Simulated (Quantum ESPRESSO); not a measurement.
# Be2C (Fm-3m): a volume series of phonon spectra, part 5 of 10

Aim: how the vibrations of Be2C shift with volume, and the expansion that follows.

Experimental results on record:
- heat capacity C_P per formula unit 43.3 J/mol/K near room temperature (given in “High-Throughput Prediction of Finite-Temperature Properties using the Quasi-Harmonic Approximation”, 2016, arXiv:1603.06924)

Quantum ESPRESSO 7.5; DFT LDA, scalar-relativistic, plane waves, GBRV ultrasoft pseudopotentials.

So far. Step 4 (Ground state at this cell): On a basis chosen for the relaxed cell the pressure is -0.057 GPa, small enough for phonons. Step 5 (Zone-centre response): The Born charges sum to zero within 0.059 e; the rest is removed before use. Acoustic frequencies in this log differ from zero by the error of the sum rule, which ph.x does not impose.

The database entry behind the starting cell differs from later determinations by our own check (0.1 to 0.3 % short, probably kX units), so it need not match the best structure at ambient conditions.

## (6) A displaced supercell

One atom (for the harmonic constants) or a pair of atoms (for the cubic ones) is moved by a few hundredths of an ångström; the forces on all atoms give a column of force constants. The threshold is tight because the forces are small.

System of this step: Be2C. The cell holds 81 atoms: 54 Be and 27 C. Cell: a = 9.057 Å, b = 9.057 Å, c = 9.057 Å, α = 60.0°, β = 60.0°, γ = 60.0°. It derives from Be2C, repeated 3×3×3.

disp-00002.in reads:

```
&CONTROL
  calculation = 'scf'
  prefix      = 'x'
  outdir      = './tmp'
  pseudo_dir  = './pseudo'
  tprnfor     = .true.
  disk_io     = 'none'
/
&SYSTEM
  ibrav       = 0
  nat         = 81
  ntyp        = 2
  ecutwfc     = 45.0
  ecutrho     = 270.0
  occupations = 'fixed'
  nbnd        = 164
/
&ELECTRONS
  conv_thr         = 1.0d-11
  mixing_beta      = 0.7
  electron_maxstep = 100
/
ATOMIC_SPECIES
 Be      9.0122  Be.upf
 C      12.0110  C.upf
CELL_PARAMETERS angstrom
     0.000000000    6.404060370    6.404060370
     6.404060370    0.000000000    6.404060370
     6.404060370    6.404060370    0.000000000
ATOMIC_POSITIONS crystal
 Be     0.083333333   0.083333333   0.083333333
 Be     0.416666667   0.083333333   0.083333333
 Be     0.750000000   0.083333333   0.083333333
 Be     0.083333333   0.416666667   0.083333333
 Be     0.416666667   0.416666667   0.083333333
 Be     0.750000000   0.416666667   0.083333333
 Be     0.083333333   0.750000000   0.083333333
 Be     0.416666667   0.750000000   0.083333333
 Be     0.750000000   0.750000000   0.083333333
 Be     0.083333333   0.083333333   0.416666667
 Be     0.416666667   0.083333333   0.416666667
 Be     0.750000000   0.083333333   0.416666667
 Be     0.083333333   0.416666667   0.416666667
 Be     0.416666667   0.416666667   0.416666667
 Be     0.750000000   0.416666667   0.416666667
 Be     0.083333333   0.750000000   0.416666667
 Be     0.416666667   0.750000000   0.416666667
 Be     0.750000000   0.750000000   0.416666667
 Be     0.083333333   0.083333333   0.750000000
 Be     0.416666667   0.083333333   0.750000000
 Be     0.750000000   0.083333333   0.750000000
 Be     0.083333333   0.416666667   0.750000000
 Be     0.416666667   0.416666667   0.750000000
 Be     0.750000000   0.416666667   0.750000000
 Be     0.083333333   0.750000000   0.750000000
 Be     0.416666667   0.750000000   0.750000000
 Be     0.750000000   0.750000000   0.750000000
 Be     0.250000000   0.250000000   0.250000000
 Be     0.583333333   0.250000000   0.250000000
 Be     0.916666667   0.250000000   0.250000000
 Be     0.250000000   0.583333333   0.250000000
 Be     0.583333333   0.583333333   0.250000000
 Be     0.916666667   0.583333333   0.250000000
 Be     0.250000000   0.916666667   0.250000000
 Be     0.583333333   0.916666667   0.250000000
 Be     0.916666667   0.916666667   0.250000000
 Be     0.250000000   0.250000000   0.583333333
 Be     0.583333333   0.250000000   0.583333333
 Be     0.916666667   0.250000000   0.583333333
 Be     0.250000000   0.583333333   0.583333333
 Be     0.583333333   0.583333333   0.583333333
 Be     0.916666667   0.583333333   0.583333333
 Be     0.250000000   0.916666667   0.583333333
 Be     0.583333333   0.916666667   0.583333333
 Be     0.916666667   0.916666667   0.583333333
 Be     0.250000000   0.250000000   0.916666667
 Be     0.583333333   0.250000000   0.916666667
 Be     0.916666667   0.250000000   0.916666667
 Be     0.250000000   0.583333333   0.916666667
 Be     0.583333333   0.583333333   0.916666667
 Be     0.916666667   0.583333333   0.916666667
 Be     0.250000000   0.916666667   0.916666667
 Be     0.583333333   0.916666667   0.916666667
 Be     0.916666667   0.916666667   0.916666667
 C      0.002208308   0.000000000   0.000000000
 C      0.333333333   0.000000000   0.000000000
 C      0.666666667   0.000000000   0.000000000
 C      0.000000000   0.333333333   0.000000000
 C      0.333333333   0.333333333   0.000000000
 C      0.666666667   0.333333333   0.000000000
 C      0.000000000   0.666666667   0.000000000
 C      0.333333333   0.666666667   0.000000000
 C      0.666666667   0.666666667   0.000000000
 C      0.000000000   0.000000000   0.333333333
 C      0.333333333   0.000000000   0.333333333
 C      0.666666667   0.000000000   0.333333333
 C      0.000000000   0.333333333   0.333333333
 C      0.333333333   0.333333333   0.333333333
 C      0.666666667   0.333333333   0.333333333
 C      0.000000000   0.666666667   0.333333333
 C      0.333333333   0.666666667   0.333333333
 C      0.666666667   0.666666667   0.333333333
 C      0.000000000   0.000000000   0.666666667
 C      0.333333333   0.000000000   0.666666667
 C      0.666666667   0.000000000   0.666666667
 C      0.000000000   0.333333333   0.666666667
 C      0.333333333   0.333333333   0.666666667
 C      0.666666667   0.333333333   0.666666667
 C      0.000000000   0.666666667   0.666666667
 C      0.333333333   0.666666667   0.666666667
 C      0.666666667   0.666666667   0.666666667
K_POINTS automatic
 3 3 3 0 0 0
```

On the command line:

```
$ OMP_NUM_THREADS=1 mpirun -n 4 pw.x -nk 4 -in disp-00002.in > disp-00002.out
```

The log of the run:

```text
[banner, memory and clock lines left out]
Program PWSCF v.7.5

     Message from routine setup:
     using ibrav=0 with symmetry is DISCOURAGED, use correct ibrav instead

     G-vector sticks info

     bravais-lattice index     =            0
     lattice parameter (alat)  =      17.1147  a.u.
     unit-cell volume          =    3544.8091 (a.u.)^3
     number of atoms/cell      =           81
     number of atomic types    =            2
     number of electrons       =       324.00
     number of Kohn-Sham states=          164
     kinetic-energy cutoff     =      45.0000  Ry
     charge density cutoff     =     270.0000  Ry
     scf convergence threshold =      1.0E-11
     mixing beta               =       0.7000
     number of iterations used =            8  plain     mixing
     Exchange-correlation= SLA  PZ   NOGX NOGC
                           (   1   1   0   0   0   0   0)

     celldm(1)=  17.114700  celldm(2)=   0.000000  celldm(3)=   0.000000
     celldm(4)=   0.000000  celldm(5)=   0.000000  celldm(6)=   0.000000

     crystal axes: (cart. coord. in units of alat)
               a(1) = (   0.000000   0.707107   0.707107 )
               a(2) = (   0.707107   0.000000   0.707107 )
               a(3) = (   0.707107   0.707107   0.000000 )

     reciprocal axes: (cart. coord. in units 2 pi/alat)
               b(1) = ( -0.707107  0.707107  0.707107 )
               b(2) = (  0.707107 -0.707107  0.707107 )
               b(3) = (  0.707107  0.707107 -0.707107 )

     PseudoPot. # 1 for Be read from file:
     ./pseudo/Be.upf
     Pseudo is Ultrasoft, Zval =  4.0
     Using radial grid of  769 points,  6 beta functions with:
                l(1) =   0
                l(2) =   0
                l(3) =   0
                l(4) =   1
                l(5) =   1
                l(6) =   2
     Q(r) pseudized with 10 coefficients,  rinner =    1.000   1.000   1.000
                                                       1.000   1.000

     PseudoPot. # 2 for C  read from file:
     ./pseudo/C.upf
     Pseudo is Ultrasoft + core correction, Zval =  4.0
     Using radial grid of  721 points,  4 beta functions with:
                l(1) =   0
                l(2) =   0
                l(3) =   1
                l(4) =   1
     Q(r) pseudized with  8 coefficients,  rinner =    1.100   1.100   1.100

     atomic species   valence    mass     pseudopotential
     Be                4.00     9.01220     Be( 1.00)
     C                 4.00    12.01100     C ( 1.00)

      4 Sym. Ops. (no inversion) found

   Cartesian axes

     site n.     atom                  positions (alat units)
         1        Be     tau(   1) = (   0.1178511   0.1178511   0.1178511  )
         2        Be     tau(   2) = (   0.1178511   0.3535534   0.3535534  )
         3        Be     tau(   3) = (   0.1178511   0.5892557   0.5892557  )
         4        Be     tau(   4) = (   0.3535534   0.1178511   0.3535534  )
         5        Be     tau(   5) = (   0.3535534   0.3535534   0.5892557  )
         6        Be     tau(   6) = (   0.3535534   0.5892557   0.8249579  )
         7        Be     tau(   7) = (   0.5892557   0.1178511   0.5892557  )
         8        Be     tau(   8) = (   0.5892557   0.3535534   0.8249579  )
         9        Be     tau(   9) = (   0.5892557   0.5892557   1.0606602  )
        10        Be     tau(  10) = (   0.3535534   0.3535534   0.1178511  )
        11        Be     tau(  11) = (   0.3535534   0.5892557   0.3535534  )
        12        Be     tau(  12) = (   0.3535534   0.8249579   0.5892557  )
        13        Be     tau(  13) = (   0.5892557   0.3535534   0.3535534  )
        14        Be     tau(  14) = (   0.5892557   0.5892557   0.5892557  )
        15        Be     tau(  15) = (   0.5892557   0.8249579   0.8249579  )
        16        Be     tau(  16) = (   0.8249579   0.3535534   0.5892557  )
[...]
47        Be     tau(  47) = (   0.8249579   1.0606602   0.5892557  )
        48        Be     tau(  48) = (   0.8249579   1.2963624   0.8249579  )
        49        Be     tau(  49) = (   1.0606602   0.8249579   0.5892557  )
        50        Be     tau(  50) = (   1.0606602   1.0606602   0.8249579  )
        51        Be     tau(  51) = (   1.0606602   1.2963624   1.0606602  )
        52        Be     tau(  52) = (   1.2963624   0.8249579   0.8249579  )
        53        Be     tau(  53) = (   1.2963624   1.0606602   1.0606602  )
        54        Be     tau(  54) = (   1.2963624   1.2963624   1.2963624  )
        55        C      tau(  55) = (   0.0000000   0.0015615   0.0015615  )
        56        C      tau(  56) = (   0.0000000   0.2357023   0.2357023  )
        57        C      tau(  57) = (   0.0000000   0.4714045   0.4714045  )
        58        C      tau(  58) = (   0.2357023   0.0000000   0.2357023  )
        59        C      tau(  59) = (   0.2357023   0.2357023   0.4714045  )
        60        C      tau(  60) = (   0.2357023   0.4714045   0.7071068  )
        61        C      tau(  61) = (   0.4714045   0.0000000   0.4714045  )
        62        C      tau(  62) = (   0.4714045   0.2357023   0.7071068  )
        63        C      tau(  63) = (   0.4714045   0.4714045   0.9428090  )
        64        C      tau(  64) = (   0.2357023   0.2357023   0.0000000  )
        65        C      tau(  65) = (   0.2357023   0.4714045   0.2357023  )
        66        C      tau(  66) = (   0.2357023   0.7071068   0.4714045  )
        67        C      tau(  67) = (   0.4714045   0.2357023   0.2357023  )
        68        C      tau(  68) = (   0.4714045   0.4714045   0.4714045  )
        69        C      tau(  69) = (   0.4714045   0.7071068   0.7071068  )
        70        C      tau(  70) = (   0.7071068   0.2357023   0.4714045  )
[...]
74        C      tau(  74) = (   0.4714045   0.7071068   0.2357023  )
        75        C      tau(  75) = (   0.4714045   0.9428090   0.4714045  )
        76        C      tau(  76) = (   0.7071068   0.4714045   0.2357023  )
        77        C      tau(  77) = (   0.7071068   0.7071068   0.4714045  )
        78        C      tau(  78) = (   0.7071068   0.9428090   0.7071068  )
        79        C      tau(  79) = (   0.9428090   0.4714045   0.4714045  )
        80        C      tau(  80) = (   0.9428090   0.7071068   0.7071068  )
        81        C      tau(  81) = (   0.9428090   0.9428090   0.9428090  )

     number of k points=     8
                       cart. coord. in units 2pi/alat
        k(    1) = (   0.0000000   0.0000000   0.0000000), wk =   0.0740741
        k(    2) = (   0.2357023   0.2357023  -0.2357023), wk =   0.2962963
[...]
Davidson diagonalization with overlap
     ethr =  1.21E-08,  avg # of iterations =  5.6

     total energy              =   -1824.74425206 Ry
     estimated scf accuracy    <       0.00024462 Ry

     iteration #  9     ecut=    45.00 Ry     beta= 0.70
     Davidson diagonalization with overlap
     ethr =  1.21E-08,  avg # of iterations =  3.0

     total energy              =   -1824.74425228 Ry
     estimated scf accuracy    <       0.00003765 Ry

     iteration # 10     ecut=    45.00 Ry     beta= 0.70
     Davidson diagonalization with overlap
     ethr =  1.16E-08,  avg # of iterations =  2.4

     total energy              =   -1824.74426234 Ry
     estimated scf accuracy    <       0.00000115 Ry

     iteration # 11     ecut=    45.00 Ry     beta= 0.70
     Davidson diagonalization with overlap
     ethr =  3.55E-10,  avg # of iterations =  3.2

     total energy              =   -1824.74426271 Ry
     estimated scf accuracy    <       0.00000005 Ry

     iteration # 12     ecut=    45.00 Ry     beta= 0.70
     Davidson diagonalization with overlap
     ethr =  1.60E-11,  avg # of iterations =  5.0

     total energy              =   -1824.74426266 Ry
     estimated scf accuracy    <       0.00000028 Ry

     iteration # 13     ecut=    45.00 Ry     beta= 0.70
     Davidson diagonalization with overlap
     ethr =  1.60E-11,  avg # of iterations =  2.5

     total energy              =   -1824.74426266 Ry
     estimated scf accuracy    <       0.00000006 Ry

     iteration # 14     ecut=    45.00 Ry     beta= 0.70
     Davidson diagonalization with overlap
     ethr =  1.60E-11,  avg # of iterations =  2.0

     total energy              =   -1824.74426266 Ry
     estimated scf accuracy    <          2.8E-09 Ry

     iteration # 15     ecut=    45.00 Ry     beta= 0.70
     Davidson diagonalization with overlap
     ethr =  8.61E-13,  avg # of iterations =  4.5

     total energy              =   -1824.74426267 Ry
     estimated scf accuracy    <          1.8E-09 Ry

     iteration # 16     ecut=    45.00 Ry     beta= 0.70
     Davidson diagonalization with overlap
     ethr =  5.55E-13,  avg # of iterations =  2.0

     total energy              =   -1824.74426267 Ry
     estimated scf accuracy    <          5.5E-10 Ry

     iteration # 17     ecut=    45.00 Ry     beta= 0.70
     Davidson diagonalization with overlap
     ethr =  1.69E-13,  avg # of iterations =  2.5

     total energy              =   -1824.74426267 Ry
     estimated scf accuracy    <          2.5E-11 Ry

     iteration # 18     ecut=    45.00 Ry     beta= 0.70
     Davidson diagonalization with overlap
     ethr =  1.00E-13,  avg # of iterations =  1.0

     End of self-consistent calculation

          k = 0.0000 0.0000 0.0000 ( 18149 PWs)   bands (ev):

   -87.4066 -87.3986 -87.3902 -87.3819 -87.3808 -87.3802 -87.3799 -87.3799
   -87.3797 -87.3797 -87.3796 -87.3787 -87.3786 -87.3778 -87.3756 -87.3748
   -87.3733 -87.3703 -87.3699 -87.3692 -87.3690 -87.3683 -87.3683 -87.3680
   -87.3678 -87.3676 -87.3676 -87.3675 -87.3675 -87.3673 -87.3670 -87.3668
   -87.3667 -87.3661 -87.3658 -87.3651 -87.3648 -87.3619 -87.3604 -87.3597
   -87.3576 -87.3568 -87.3567 -87.3557 -87.3557 -87.3556 -87.3556 -87.3555
   -87.3552 -87.3545 -87.3534 -87.3458 -87.3361 -87.3283  -4.8178  -3.1017
    -3.0999  -3.0975  -3.0975  -3.0975  -3.0975  -3.0951  -3.0934  -2.5935
    -2.5907  -2.5896  -2.5896  -2.5886  -2.5857  -1.1257  -1.1242  -1.1229
    -1.1225  -1.1211  -1.1200  -1.1200  -1.1190  -1.1176  -1.1171  -1.1158
    -1.1140   2.8244   2.8255   2.8272   2.8280   2.8284   2.8286   2.8286
     2.8287   2.8291   2.8300   2.8315   2.8326   3.5550   3.5585   3.5612
     3.5612   3.5612   3.5612   3.5638   3.5673   4.3399   4.3406   4.3414
     4.3416   4.3420   4.3428   4.3428   4.3436   4.3442   4.3442   4.3450
     4.3457   5.6066   5.6094   5.6102   5.6102   5.6112   5.6140   6.1717
     6.1719   6.1742   6.1749   6.1758   6.1759   6.1759   6.1759   6.1769
[...]
10.3375  10.3375  12.8674  12.8686

          k = 0.2357 0.2357-0.2357 ( 18078 PWs)   bands (ev):

[...]
9.9519   9.9520  12.7929  12.7939

          k = 0.4714 0.0000-0.0000 ( 18058 PWs)   bands (ev):

[...]
9.3951   9.5269  11.6859  14.1698

          k =-0.0000-0.4714 0.4714 ( 18042 PWs)   bands (ev):

[...]
9.2702  10.0248  12.2660  13.1498

          k = 0.2357 0.2357 0.2357 ( 18078 PWs)   bands (ev):

[...]
9.9519   9.9519  12.7923  12.7929

          k =-0.0000 0.4714 0.0000 ( 18058 PWs)   bands (ev):

[...]
9.3942   9.5269  11.6859  14.1704

          k =-0.4714-0.0000-0.4714 ( 18042 PWs)   bands (ev):

[...]
9.2707  10.0248  12.2661  13.1498

          k = 0.0000 0.4714 0.4714 ( 18042 PWs)   bands (ev):

[...]
3.8086   3.8089   3.8739   3.8739   3.8739   3.8742   4.2594   4.5557
     4.5557   4.7342   4.9050   4.9050   4.9364   4.9365   5.2057   5.2057
     5.3738   5.3738   5.3738   5.3740   5.5744   5.8485   5.8486   5.9442
     5.9554   5.9554   5.9554   5.9558   6.4015   6.4027   6.4029   6.4031
     6.4235   6.4238   6.4238   6.4250   6.6219   6.6219   6.7298   6.7298
     6.9579   6.9585   6.9700   6.9705   7.2473   7.2473   7.2474   7.2474
     7.5099   7.5100   7.5718   7.9757   7.9757   7.9758   7.9758   8.0488
     8.0489   8.3712   8.3797   8.3797   8.6367   8.7677   8.7678   9.2701
     9.2702  10.0249  12.2661  13.1505

     highest occupied, lowest unoccupied level (ev):    10.3375   11.6859

!    total energy              =   -1824.74426267 Ry
     estimated scf accuracy    <          6.3E-12 Ry

     The total energy is the sum of the following terms:
     one-electron contribution =    -711.18766914 Ry
     hartree contribution      =     276.30897909 Ry
     xc contribution           =    -364.91602842 Ry
     ewald contribution        =   -1024.94954418 Ry

     convergence has been achieved in  18 iterations

     Forces acting on atoms (cartesian axes, Ry/au):

     atom    1 type  1   force =     0.00041972    0.00127717    0.00127717
     atom    2 type  1   force =    -0.00000144   -0.00026508   -0.00026508
     atom    3 type  1   force =    -0.00024106    0.00110248    0.00110248
     atom    4 type  1   force =    -0.00012017   -0.00002025   -0.00014467
     atom    5 type  1   force =     0.00011969   -0.00014560   -0.00002302
     atom    6 type  1   force =     0.00000077    0.00016464    0.00016514
     atom    7 type  1   force =     0.00001020    0.00085454    0.00086717
     atom    8 type  1   force =     0.00012005   -0.00025892    0.00004722
     atom    9 type  1   force =    -0.00011846    0.00004411   -0.00025761
     atom   10 type  1   force =    -0.00012017   -0.00014467   -0.00002025
     atom   11 type  1   force =     0.00011969   -0.00002302   -0.00014560
     atom   12 type  1   force =     0.00000077    0.00016514    0.00016464
     atom   13 type  1   force =    -0.00000032   -0.00002523   -0.00002523
     atom   14 type  1   force =     0.00005735    0.00000079    0.00000079
     atom   15 type  1   force =    -0.00005669    0.00000050    0.00000050
     atom   16 type  1   force =     0.00005245   -0.00008121    0.00011254
[...]
atom   74 type  2   force =    -0.00079582   -0.00022282    0.00063320
     atom   75 type  2   force =    -0.00000066    0.00008924    0.00008987
     atom   76 type  2   force =     0.00000000   -0.00015880   -0.00016127
     atom   77 type  2   force =    -0.00000000   -0.00002629    0.00011279
     atom   78 type  2   force =    -0.00000000    0.00011299   -0.00002510
     atom   79 type  2   force =     0.00006553    0.00002414    0.00002414
     atom   80 type  2   force =     0.00000046   -0.00002570   -0.00002570
     atom   81 type  2   force =    -0.00006529    0.00002414    0.00002414

     Total force =     0.017247     Total SCF correction =     0.000001
     Message from routine punch:
     Nothing written, as per user request (disk_io='none')
```

The job ended after 13 min (4 MPI ranks of Arm Neoverse V1, shared host).

This step gave:

```
gap on the k-mesh : 1.348 eV
```

Force (size) by element, in eV/Å:

```
element  atoms   mean  spread (r.m.s.)  least  largest
     Be     54  0.009            0.012  0.000    0.048
      C     27  0.029            0.077  0.001    0.415
```

The atoms with the largest values:

```
atom          x, y, z (Å)           force (eV/Å)
 C55     0.00, 0.01, 0.01  0.000, -0.294, -0.294
 C56     0.00, 2.13, 2.13    0.000, 0.037, 0.037
 C57     0.00, 4.27, 4.27    0.000, 0.036, 0.036
 Be1     1.07, 1.07, 1.07    0.011, 0.033, 0.033
Be52    11.74, 7.47, 7.47   -0.011, 0.033, 0.033
 Be3     1.07, 5.34, 5.34   -0.006, 0.028, 0.028
Be54  11.74, 11.74, 11.74    0.006, 0.028, 0.028
 Be7     5.34, 1.07, 5.34    0.000, 0.022, 0.022
```

[end of part 5 of 10]

[Logs are printed without paths, hosts, clocks, repeated set-up lines and the standing remarks that a program may print on its own settings, such as how far it seeks lower states.]

[Hosts, paths, dates, database ids (printed as entryN), source tags and the programs' standing remarks are cut or masked in the printed files.]

[A step with changed settings may run another functional than the one named; its input shows which.]

[Of the runs on displaced cells, only some may be shown.]
